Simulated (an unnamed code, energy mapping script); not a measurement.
**Spin model of EuCd2P2 from collinear orders**

How strongly do the moments of EuCd2P2 couple under LDA+U (4.8 eV)? The plan is to run several orders and fit a Heisenberg model.

Method: LDA with U = 4.8 eV on Eu f, ortho-atomic projectors, high accuracy preset, SCF threshold 1e-09 eV; plane waves, U on orthogonalised atomic orbitals unless named otherwise, collinear spin, no spin–orbit coupling, in the unnamed code.

Experimental background.

For EuCd2P2, trigonal anti-La2O3 (CaAl2Si2) type (bulk crystal), “Dipolar Magnetic Interactions and A-type Antiferromagnetic Order in the Zintl Phase Insulator EuZn2P2” (2022, arxiv:2203.12739) quotes earlier work: ordering temperature (Neel temperature) 11 K [literature value quoted in a comparison table].

## 1. The structure

Symmetry: P-3m1, No. 164, trigonal system. The conventional cell has a = 4.340 Å, b = 4.340 Å, c = 7.133 Å, α = 90.00°, β = 90.00°, γ = 120.00°. Eu has 6 P at 3.06 Å nearest. Nearest to Cd lie 4 P at 2.64 to 2.79 Å. Nearest to P lie 4 Cd at 2.64 to 2.79 Å and 3 Eu at 3.06 Å. Farther neighbours are not listed.

The cell comes from a database of computed structures, and need not be the one that the compound takes in experiment.

A Hubbard U penalises fractional filling of the shell. It raises the cost of virtual hops to the neighbours, so couplings that rest on such hops usually weaken. Settings are also changed on purpose: high accuracy preset, SCF threshold 1e-09 eV.

## 2. One set of occupation matrices for all orders

A corrected shell can settle in several orbital fillings. One parallel run, with an occupation width a fifth wider than the orders use, therefore is to supply the occupation matrices. All orders start from them.

input.yaml reads:

```yaml
crystal:
  lattice:
    - [4.339728551, 0.0, 0.0]
    - [-2.169864275, 3.758315171, 0.0]
    - [0.0, 0.0, 7.13261692]
  atoms:
    - { symbol: Eu, position: [0.0, 0.0, 0.0], spin: 7.0 }
    - { symbol: Cd, position: [0.666666667, 0.333333333, 0.36159118] }
    - { symbol: Cd, position: [0.333333333, 0.666666667, 0.63840882] }
    - { symbol: P, position: [0.666666667, 0.333333333, 0.75297234] }
    - { symbol: P, position: [0.333333333, 0.666666667, 0.24702766] }
magnetization:
  spin_polarized: true
kpoints:
  mp_grid: { grid: [8, 8, 4] }
hamiltonian:
  xc: lda
  hubbard:
    sites: [{ species: Eu, l: f, u_eff: 4.8 }]
    projectors: ortho-atomic
scf:
  occupations: { method: fermi_dirac, width: 0.12 }
  convergence: { dr2_threshold: 1.0e-09 }
output:
  eigenvalues: true
accuracy: high
```

Run with:

```sh
> dft run input.yaml --threads 4 --pin off --max-ram 8192MiB --backend cpu --events-out ev --progress --plain --runs-dir out
```

Numbers of over 12 decimals in the logs are rounded to 6 here.

Log:

```text
Engine: dft, aarch64-unknown-linux-gnu
Pseudopotentials: kind: paw
Pseudopotential: Eu, paw, valence charge 17, recommended cutoff 420 eV (normal), Eu.paw
Pseudopotential: Cd, paw, valence charge 20, recommended cutoff 420 eV (normal), Cd.paw
Pseudopotential: P, paw, valence charge 5, recommended cutoff 420 eV (normal), P.paw
Functional definition: SPW92
  exchange = slater_x
  correlation = pw_c
Crystal: 5 atoms, lattice volume = 116.333 Å³
Basis set: ecut = 420 eV, 2273 PW (Γ)
Bands: 47, of which v1, the nominal top of the filled ones, is band 34 counted from 1 (33 counted from 0)
Symmetry: 12 space group operations
Space group: P-3m1 (ITA 164), of the structure as read, at distance tolerance 4.9e-5 Å
Magnetic group: BNS 164.85 (UNI 1315), of the structure as read, at distance tolerance 4.9e-5 Å
k-points: 35 of 256
Non-local potential: Eu, projectors of the file, l = 0: 3, l = 1: 2, l = 2: 2, l = 3: 3
Non-local potential: Cd, projectors of the file, l = 0: 3, l = 1: 2, l = 2: 2, l = 3: 1
Non-local potential: P, projectors of the file, l = 0: 2, l = 1: 2, l = 2: 2
PAW form: soft (Blöchl's): semilocal exchange-correlation on the pseudo side does not see the compensation charge
PAW frozen core: Eu, regenerated for the run's functional, and the local potential with it (the file was generated under x = pbe(κ = 0.804, μ = 0.219515), c = pbe(β = 0.066725))
PAW frozen core: Cd, regenerated for the run's functional, and the local potential with it (the file was generated under x = pbe(κ = 0.804, μ = 0.219515), c = pbe(β = 0.066725))
PAW frozen core: P, regenerated for the run's functional, and the local potential with it (the file was generated under x = pbe(κ = 0.804, μ = 0.219515), c = pbe(β = 0.066725))
PAW one-centre angular grid: Eu, 590 points (default); XC on 64 Gauss nodes
PAW one-centre angular grid: Cd, 590 points (default); XC on 64 Gauss nodes
PAW one-centre angular grid: P, 110 points (default); XC on 64 Gauss nodes
Initial density: superposition of atomic densities (chi_scale 0.1, normalization cell, long waves kept (reshape's long-wave potential 0.17 eV rms))
Initial wavefunctions: pseudopotential atomic-orbital guess
Functional: x = slater, c = lda
SCF iter   1: F=—  HF=-26254.996677 eV  |F-HF|=—  |Δ(HF+E_count)|=         —  Δρ=3.23e-2 (↑3.23e-2 ↓2.30e-2)  dr2=2.17e0  dr2_m=4.35e-1  M=6.958 μB ∫|m|=7.027 μB  β_m=0.30  ethr=3.10e-3  ⟨swp⟩=6.7  Hψ=13017  notcnv=0  defer=16
preconditioner: auto → Kerker (q_TF=auto, 2.489 Å⁻¹)  [metal: Δε(μ)=0.011 eV  Ē_g=11.956 eV  σ=0.120 eV  W_gap=0.02  n_scr=34 (ndim 8)  ℏωp=24.1 eV  f_vac=0.011  D(μ)=0.52/eV (n_scr^D=2)]
[...]
SCF iter   6: F=—  HF=-26256.178181 eV  |F-HF|=—  |Δ(HF+E_count)|=   1.72e-8  Δρ=1.20e-5 (↑1.20e-5 ↓6.69e-6)  dr2=4.66e-7  dr2_m=1.65e-8  M=6.996 μB ∫|m|=7.134 μB  β_m=0.79  ethr=2.44e-9  ⟨swp⟩=2.0  Hψ=5117  notcnv=0
SCF iter   7: F=—  HF=-26256.178181 eV  |F-HF|=—  |Δ(HF+E_count)|=   1.28e-7  Δρ=2.85e-6 (↑2.85e-6 ↓2.36e-6)  dr2=1.08e-7  dr2_m=1.73e-9  M=6.996 μB ∫|m|=7.134 μB  β_m=0.89  ethr=6.96e-10  ⟨swp⟩=2.2  Hψ=4960  notcnv=0
SCF iter   8: F=—  HF=-26256.178181 eV  |F-HF|=—  |Δ(HF+E_count)|=   9.80e-9  Δρ=1.84e-6 (↑1.84e-6 ↓1.09e-6)  dr2=1.32e-8  dr2_m=5.48e-10  M=6.996 μB ∫|m|=7.134 μB  β_m=0.95  ethr=1.61e-10  ⟨swp⟩=2.1  Hψ=5137  notcnv=0
SCF iter   9: F=—  HF=-26256.178181 eV  |F-HF|=—  |Δ(HF+E_count)|=   4.17e-9  Δρ=9.66e-7 (↑9.66e-7 ↓3.44e-7)  dr2=2.85e-9  dr2_m=2.31e-10  M=6.996 μB ∫|m|=7.134 μB  β_m=0.97  ethr=1.97e-11  ⟨swp⟩=2.1  Hψ=5299  notcnv=0
SCF iter  10: F=-26256.178181 eV  HF=-26256.178181 eV  |F-HF|=9.82e-11  |Δ(HF+E_count)|=  3.13e-10  Δρ=1.31e-7 (↑1.30e-7 ↓1.31e-7)  dr2=2.25e-10  dr2_m=1.85e-13  M=6.996 μB ∫|m|=7.134 μB  ethr=1.49e-12  ⟨swp⟩=6.0  Hψ=11638  notcnv=0
SCF 1 converged in 10 iterations: F = -26256.178181 eV  dr2 = 2.25e-10
[...]
SCF converged after 18 iterations (8 of them in the search for the orbital order of the open f shells)
Magnetization: 6.9958 μB (36.9979 up, 30.0021 down)
Absolute magnetization: 7.1353 μB (∫|ρ↑−ρ↓|, with the PAW one-centre terms)
Spin contamination: 0.0166 ħ² per cell (⟨S²⟩ above its minimum at these occupations)
Per-site moments (μB) at R_I (Å): [(6.870789, 1.263505), (-0.00245156, 1.087113), (-0.00245156, 1.087113), (-0.023389, 1.087113), (-0.023389, 1.087113)]
Free energy (F): -26256.178181 eV
Harris-Foulkes:  -26256.178181 eV  (|F-HF|=9.82e-11)
Internal energy: -26256.171747 eV  (E = F + TS)
E sigma→0 (E₀):  -26256.174964 eV
Entropy (-TS):   -0.006434 eV (-1.287 meV/atom)
Fermi energy:    10.807425 eV
--- Per-component energies (eV) ---
  E_band       = -909.046180
  E_kinetic    = 1499.652104
  E_local      = -9495.703487  (includes V_loc(G=0)·N_el)
  E_nonlocal   = 637.218751
  E_hartree    = 4280.626855
  E_xc         = -648.698801
  E_vxc        = -766.579998  (∫ρ·V_xc dr)
  E_hubbard    = 0.175091  (on-site DFT+U / exact-exchange correction)
  E_vhub       = -16.337013  (the Hubbard potential's part of the band-sum identity)
  E_paw        = -15165.660582  (= ΣΔE_a)
  E_vpaw       = -1328.550617  (= ΣTr[D̂ρ^β])
  E_aug_tail   = 0.000027  (compensation charges beyond the density's cutoff)
  E_ewald      = -7366.684432
  E_core_change = 2.902729  (= ΣΔE_core)
  E_smearing   = -0.006434  (= −TS)
  E_closure    = 0.000000  (closes the sum)
  Σ components = -26256.178181   (vs F -26256.178181, Δ=0.00e0)
--- Band table (eV; the first three rows and the last of 70) ---
  k-point 0 ↑: bands = [... 30 lower, 9.3155, 9.3693, 9.3693, 9.4430, 10.6842, 10.6842, 10.7193, 10.8786, ... 9 higher]
  k-point 1 ↑: bands = [... 30 lower, 9.3023, 9.3702, 9.3702, 9.4430, 9.7831, 10.4460, 10.4460, 11.0623, ... 9 higher]
  k-point 2 ↑: bands = [... 30 lower, 9.2761, 9.3700, 9.3700, 9.4430, 9.4982, 10.2087, 10.2087, 10.9693, ... 9 higher]
  k-point 34 ↓: bands = [... 30 lower, 12.3937, 12.8327, 13.8660, 14.0625, 14.6649, 14.8869, 15.9538, 16.3331, ... 9 higher]
Occupation matrices written to <dir>
```

Elapsed: 19 s, on 4 threads of Arm Neoverse V1, shared host; peak memory 0.64 GiB.

In the SCF lines HF is the Harris–Foulkes energy and dr2 the Hartree energy of the density residual, in eV; the loop may stop once dr2 is under the threshold and the program's other checks hold. Hψ counts applications of the Hamiltonian.

Numbers from this step:

```
final state                       : ferromagnetic
electrons in the corrected shells : 6.953 e
largest moment                    : 6.871 μB
```

## 3. Run 1 (parallel; cell A, 10 atoms)

Each cell gets its own parallel run on the same mesh, so that most of the mesh error cancels in the differences.

input.yaml reads:

```yaml
crystal:
  lattice:
    - [-4.339728551, 0.0, 0.0]
    - [1.0e-09, 7.516630342, 0.0]
    - [2.169864275, -3.758315171, -7.13261692]
  atoms:
    - { symbol: Eu, position: [0.0, 0.0, 0.0], spin: 7.0 }
    - { symbol: Eu, position: [0.5, 0.5, 0.0], spin: 7.0 }
    - { symbol: Cd, position: [0.31920441, 0.985871076, 0.63840882] }
    - { symbol: Cd, position: [0.81920441, 0.485871077, 0.63840882] }
    - { symbol: Cd, position: [0.68079559, 0.014128924, 0.36159118] }
    - { symbol: Cd, position: [0.18079559, 0.514128923, 0.36159118] }
    - { symbol: P, position: [0.12351383, 0.790180496, 0.24702766] }
    - { symbol: P, position: [0.62351383, 0.290180497, 0.24702766] }
    - { symbol: P, position: [0.87648617, 0.209819504, 0.75297234] }
    - { symbol: P, position: [0.37648617, 0.709819503, 0.75297234] }
magnetization:
  spin_polarized: true
kpoints:
  mp_grid: { grid: [7, 5, 7] }
hamiltonian:
  xc: lda
  hubbard:
    sites:
      - { species: Eu, l: f, u_eff: 4.8 }
      - { site: 0, l: f, u_eff: 4.8, starting_ns: [{ spin: up, occupation_matrix: eu1_major }, { spin: down, occupation_matrix: eu1_minor }] }
      - { site: 1, l: f, u_eff: 4.8, starting_ns: [{ spin: up, occupation_matrix: eu1_major }, { spin: down, occupation_matrix: eu1_minor }] }
    projectors: ortho-atomic
    occupation_matrices:
      eu1_major:
        matrix:
          - [0.994, 0.0, 0.0, 0.0, 0.0, 0.0, 0.002]
          - [0.0, 0.991, 0.0, 0.0, -0.003, 0.0, 0.0]
          - [0.0, 0.0, 0.991, -0.003, 0.0, 0.0, 0.0]
          - [0.0, 0.0, -0.003, 0.99, 0.0, 0.0, 0.0]
          - [0.0, -0.003, 0.0, 0.0, 0.99, 0.0, 0.0]
          - [0.0, 0.0, 0.0, 0.0, 0.0, 0.994, 0.0]
          - [0.002, 0.0, 0.0, 0.0, 0.0, 0.0, 0.989]
      eu1_minor:
        matrix:
          - [0.002, 0.0, 0.0, 0.0, 0.0, 0.0, -0.001]
          - [0.0, 0.001, 0.0, 0.0, 0.0, 0.0, 0.0]
          - [0.0, 0.0, 0.001, 0.0, 0.0, 0.0, 0.0]
          - [0.0, 0.0, 0.0, 0.003, 0.0, 0.0, 0.0]
          - [0.0, 0.0, 0.0, 0.0, 0.003, 0.0, 0.0]
          - [0.0, 0.0, 0.0, 0.0, 0.0, 0.001, 0.0]
          - [-0.001, 0.0, 0.0, 0.0, 0.0, 0.0, 0.002]
scf:
  occupations: { method: fermi_dirac, width: 0.1 }
  convergence: { dr2_threshold: 1.0e-09 }
output:
  eigenvalues: true
accuracy: high
```

Log:

```text
[...]
Crystal: 10 atoms, lattice volume = 232.667 Å³
Basis set: ecut = 420 eV, 4545 PW (Γ)
Bands: 89, of which v1, the nominal top of the filled ones, is band 67 counted from 1 (66 counted from 0)
Symmetry: 8 space group operations
[...]
k-points: 72 of 245
[...]
Starting moments: Σ|m| = 14 μB on 2 of 10 sites
[...]
SCF iter   1: F=—  HF=-52513.365835 eV  |F-HF|=—  |Δ(HF+E_count)|=         —  Δρ=1.95e-1 (↑1.95e-1 ↓1.44e-1)  dr2=2.13e1  dr2_m=6.01e1  M=14.002 μB ∫|m|=14.964 μB  β_m=1.00  ethr=3.10e-3  ⟨swp⟩=6.9  Hψ=47667  notcnv=0
[...]
spin=Collinear: Resta preconditioning applied to the charge; magnetization (m = ρ↑ − ρ↓) channel mixes plain (no charge-response kernel on spin).
SCF iter   2: F=—  HF=-52497.444334 eV  |F-HF|=—  |Δ(HF+E_count)|=    1.59e1  Δρ=3.57e-2 (↑3.57e-2 ↓1.77e-2)  dr2=6.75e0  dr2_m=1.05e0  M=14.000 μB ∫|m|=14.546 μB  β_m=1.00  ethr=3.10e-3  ⟨swp⟩=3.3  Hψ=29400  notcnv=0  defer=1132
[...]
SCF iter   5: F=—  HF=-52510.312101 eV  |F-HF|=—  |Δ(HF+E_count)|=    3.49e0  Δρ=3.71e-3 (↑3.71e-3 ↓2.07e-3)  dr2=2.71e-2  dr2_m=1.51e-2  M=13.994 μB ∫|m|=14.279 μB  β_m=0.30  ethr=9.58e-5  ⟨swp⟩=2.7  Hψ=22074  notcnv=0  defer=1049
[...]
spin-set hold released at iteration 5 (site moments contracting): the magnetisation degrees of freedom join the quasi-Newton model from the next iteration; the mixer history was flushed
SCF iter   6: F=—  HF=-52511.399467 eV  |F-HF|=—  |Δ(HF+E_count)|=    1.09e0  Δρ=2.34e-3 (↑1.63e-3 ↓2.34e-3)  dr2=1.24e-2  dr2_m=6.89e-3  M=13.995 μB ∫|m|=14.282 μB  β_m=0.65  ethr=2.02e-5  ⟨swp⟩=2.5  Hψ=21859  notcnv=0  defer=1047
[...]
SCF iter  15: F=-52512.356594 eV  HF=-52512.356594 eV  |F-HF|=4.37e-11  |Δ(HF+E_count)|=  1.96e-10  Δρ=1.73e-7 (↑1.73e-7 ↓1.49e-7)  dr2=2.75e-10  dr2_m=4.88e-12  M=13.995 μB ∫|m|=14.267 μB  ethr=1.00e-12  ⟨swp⟩=15.8  Hψ=62443  notcnv=0
SCF 1 converged in 15 iterations: F = -52512.356594 eV  dr2 = 2.75e-10
[...]
SCF converged after 15 iterations
Magnetization: 13.9947 μB (73.9974 up, 60.0026 down)
Absolute magnetization: 14.2699 μB (∫|ρ↑−ρ↓|, with the PAW one-centre terms)
[...]
Per-site moments (μB) at R_I (Å): [(6.871232, 1.263505), (6.871232, 1.263505), (-0.00242856, 1.087113), (-0.00242856, 1.087113), (-0.00242856, 1.087113), (-0.00242856, 1.087113), (-0.023008, 1.087113), (-0.023008, 1.087113), (-0.023008, 1.087113), (-0.023008, 1.087113)]
Free energy (F): -52512.356594 eV
[...]
Internal energy: -52512.350618 eV  (E = F + TS)
E sigma→0 (E₀):  -52512.353606 eV
Entropy (-TS):   -0.005976 eV (-0.598 meV/atom)
Fermi energy:    10.815811 eV
[...]
--- Specified on-site occupations, and those of the state reported ---
  electrons in the specified blocks: 13.9040 specified, 13.9070 found
  site 0 (l=f) ↓: largest change of an orbital's occupation 0.0007; electrons 0.0130 specified, 0.0133 found; spectral distance 0.0009
[...]
site 0 (l=f) ↑: largest change of an orbital's occupation 0.0007; electrons 6.9390 specified, 6.9402 found; spectral distance 0.0006
[...]
--- Band table (eV; the first three rows and the last of 144) ---
  k-point 0 ↑: bands = [... 63 lower, 9.3731, 9.3731, 9.3895, 9.3957, 9.4192, 9.4471, 9.9088, 10.0180, ... 18 higher]
  k-point 1 ↑: bands = [... 63 lower, 9.3735, 9.3735, 9.3891, 9.3955, 9.4170, 9.4470, 9.8037, 9.8492, ... 18 higher]
  k-point 2 ↑: bands = [... 63 lower, 9.3742, 9.3742, 9.3866, 9.3949, 9.4087, 9.4470, 9.5611, 9.6957, ... 18 higher]
  k-point 71 ↓: bands = [... 63 lower, 12.6041, 12.9070, 13.3721, 13.3981, 13.5959, 14.5605, 14.9129, 15.7088, ... 18 higher]
Occupation matrices written to <dir>
```

Wall time 90 s (4 threads); peak memory 2.5 GiB; 5.6 min of CPU time.

Spin moment in the sphere by atom:

```
atom  spin moment in the sphere (μB)
 Eu1                            6.87
 Eu2                            6.87
 Cd3                            0.00
 Cd4                            0.00
 Cd5                            0.00
 Cd6                            0.00
  P7                           -0.02
  P8                           -0.02
  P9                           -0.02
 P10                           -0.02
```

The run ends ferromagnetic.

## 4. Order 2: compensated +−, cell A of 10 atoms

This order reverses 4 of the 6 neighbours at 4.34 Å and 2 of the 2 neighbours at 7.13 Å, counted for an average magnetic atom.

input.yaml: that of step 3 with these lines changed.

```diff
@@ -7,3 +7,3 @@
     - { symbol: Eu, position: [0.0, 0.0, 0.0], spin: 7.0 }
-    - { symbol: Eu, position: [0.5, 0.5, 0.0], spin: 7.0 }
+    - { symbol: Eu, position: [0.5, 0.5, 0.0], spin: -7.0 }
     - { symbol: Cd, position: [0.31920441, 0.985871076, 0.63840882] }
@@ -26,3 +26,3 @@
       - { site: 0, l: f, u_eff: 4.8, starting_ns: [{ spin: up, occupation_matrix: eu1_major }, { spin: down, occupation_matrix: eu1_minor }] }
-      - { site: 1, l: f, u_eff: 4.8, starting_ns: [{ spin: up, occupation_matrix: eu1_major }, { spin: down, occupation_matrix: eu1_minor }] }
+      - { site: 1, l: f, u_eff: 4.8, starting_ns: [{ spin: up, occupation_matrix: eu1_minor }, { spin: down, occupation_matrix: eu1_major }] }
     projectors: ortho-atomic
```

Log:

```text
[...]
Crystal: 10 atoms, lattice volume = 232.667 Å³
Basis set: ecut = 420 eV, 4545 PW (Γ)
Bands: 89, of which v1, the nominal top of the filled ones, is band 67 counted from 1 (66 counted from 0)
Symmetry: 4 space group operations
[...]
k-points: 72 of 245
[...]
Starting moments: Σ|m| = 14 μB on 2 of 10 sites
Starting magnetic order: antiferromagnet; a translation exchanges its spin sublattices: spin-degenerate at every k-point
[...]
WARN: the translation (0.5, 0.5, 0) carries every atom to within crystal.symmetry.tolerance of an atom of its element with the starting moment reversed, but both spin channels are solved: site 5 translated lies 1.00e-9 (fractional; 7.52e-9 Å) from site 4 (counted from 0 in this solve's list of atoms, which can differ from the deck's where the deck declares a space group, asks for a supercell or sets defects), and one [...]
SCF iter   1: F=—  HF=-52513.479073 eV  |F-HF|=—  |Δ(HF+E_count)|=         —  Δρ=1.71e-1 (↑1.71e-1 ↓1.71e-1)  dr2=2.14e1  dr2_m=6.01e1  M=-0.000 μB ∫|m|=14.767 μB  β_m=1.00  ethr=3.10e-3  ⟨swp⟩=6.4  Hψ=49691  notcnv=0  defer=2
[...]
SCF iter  16: F=-52512.348282 eV  HF=-52512.348282 eV  |F-HF|=4.73e-10  |Δ(HF+E_count)|=  4.87e-10  Δρ=2.91e-7 (↑2.91e-7 ↓2.75e-7)  dr2=5.60e-10  dr2_m=1.64e-11  M=-0.000 μB ∫|m|=14.188 μB  ethr=1.00e-12  ⟨swp⟩=17.1  Hψ=65503  notcnv=0
SCF 1 converged in 16 iterations: F = -52512.348282 eV  dr2 = 5.60e-10
[...]
SCF converged after 16 iterations
Magnetization: -0.0000 μB (67.0000 up, 67.0000 down)
Absolute magnetization: 14.1908 μB (∫|ρ↑−ρ↓|, with the PAW one-centre terms)
[...]
Per-site moments (μB) at R_I (Å): [(6.869245, 1.263505), (-6.869246, 1.263505), (0.00186998, 1.087113), (-0.00186993, 1.087113), (0.00186998, 1.087113), (-0.00186993, 1.087113), (0.00919431, 1.087113), (-0.00919424, 1.087113), (0.00919431, 1.087113), (-0.00919424, 1.087113)]
Free energy (F): -52512.348282 eV
[...]
Internal energy: -52512.343497 eV  (E = F + TS)
E sigma→0 (E₀):  -52512.345890 eV
Entropy (-TS):   -0.004785 eV (-0.479 meV/atom)
Fermi energy:    10.775088 eV
[...]
--- Specified on-site occupations, and those of the state reported ---
  electrons in the specified blocks: 13.9040 specified, 13.9109 found
[...]
--- Band table (eV; the first three rows and the last of 144) ---
  k-point 0 ↑: bands = [... 63 lower, 9.7926, 10.4986, 10.5171, 10.5208, 10.9295, 11.2336, 11.4701, 12.3004, ... 18 higher]
  k-point 1 ↑: bands = [... 63 lower, 9.6719, 10.0408, 10.4211, 10.4318, 11.0803, 11.5039, 11.5313, 12.3175, ... 18 higher]
  k-point 2 ↑: bands = [... 63 lower, 9.5715, 9.6156, 10.2234, 10.2321, 11.0481, 11.4255, 11.9533, 12.5366, ... 18 higher]
  k-point 71 ↓: bands = [... 63 lower, 9.5107, 9.5496, 9.6745, 9.7073, 11.5413, 11.7611, 12.2381, 12.5413, ... 18 higher]
Occupation matrices written to <dir>
```

Elapsed: 90 s, on 4 threads; peak memory 2.6 GiB.

Spin moment in the sphere by atom:

```
atom  spin moment in the sphere (μB)
 Eu1                            6.87
 Eu2                           -6.87
 Cd3                            0.00
 Cd4                            0.00
 Cd5                            0.00
 Cd6                            0.00
  P7                            0.01
  P8                           -0.01
  P9                            0.01
 P10                           -0.01
```

The run ends antiferromagnetic, 3.86 meV a magnetic atom above the parallel order of its cell (energies taken at zero occupation width, not the printed F).

(Part 1 of 3 ends here.)

[Logs and program files are shortened in this print: banners, set-up blocks, solver, clock and traceback lines can be left out without a mark of their own.]

[Logs are printed without paths, hosts, clocks, repeated set-up lines and the standing remarks that a program may print on its own settings, such as how far it seeks lower states.]

[Hosts, paths, dates, database ids (printed as entryN), source tags and the programs' standing remarks are cut or masked in the printed files.]

[Where a cell is said to come from a database of computed structures, the database is the Materials Project.]
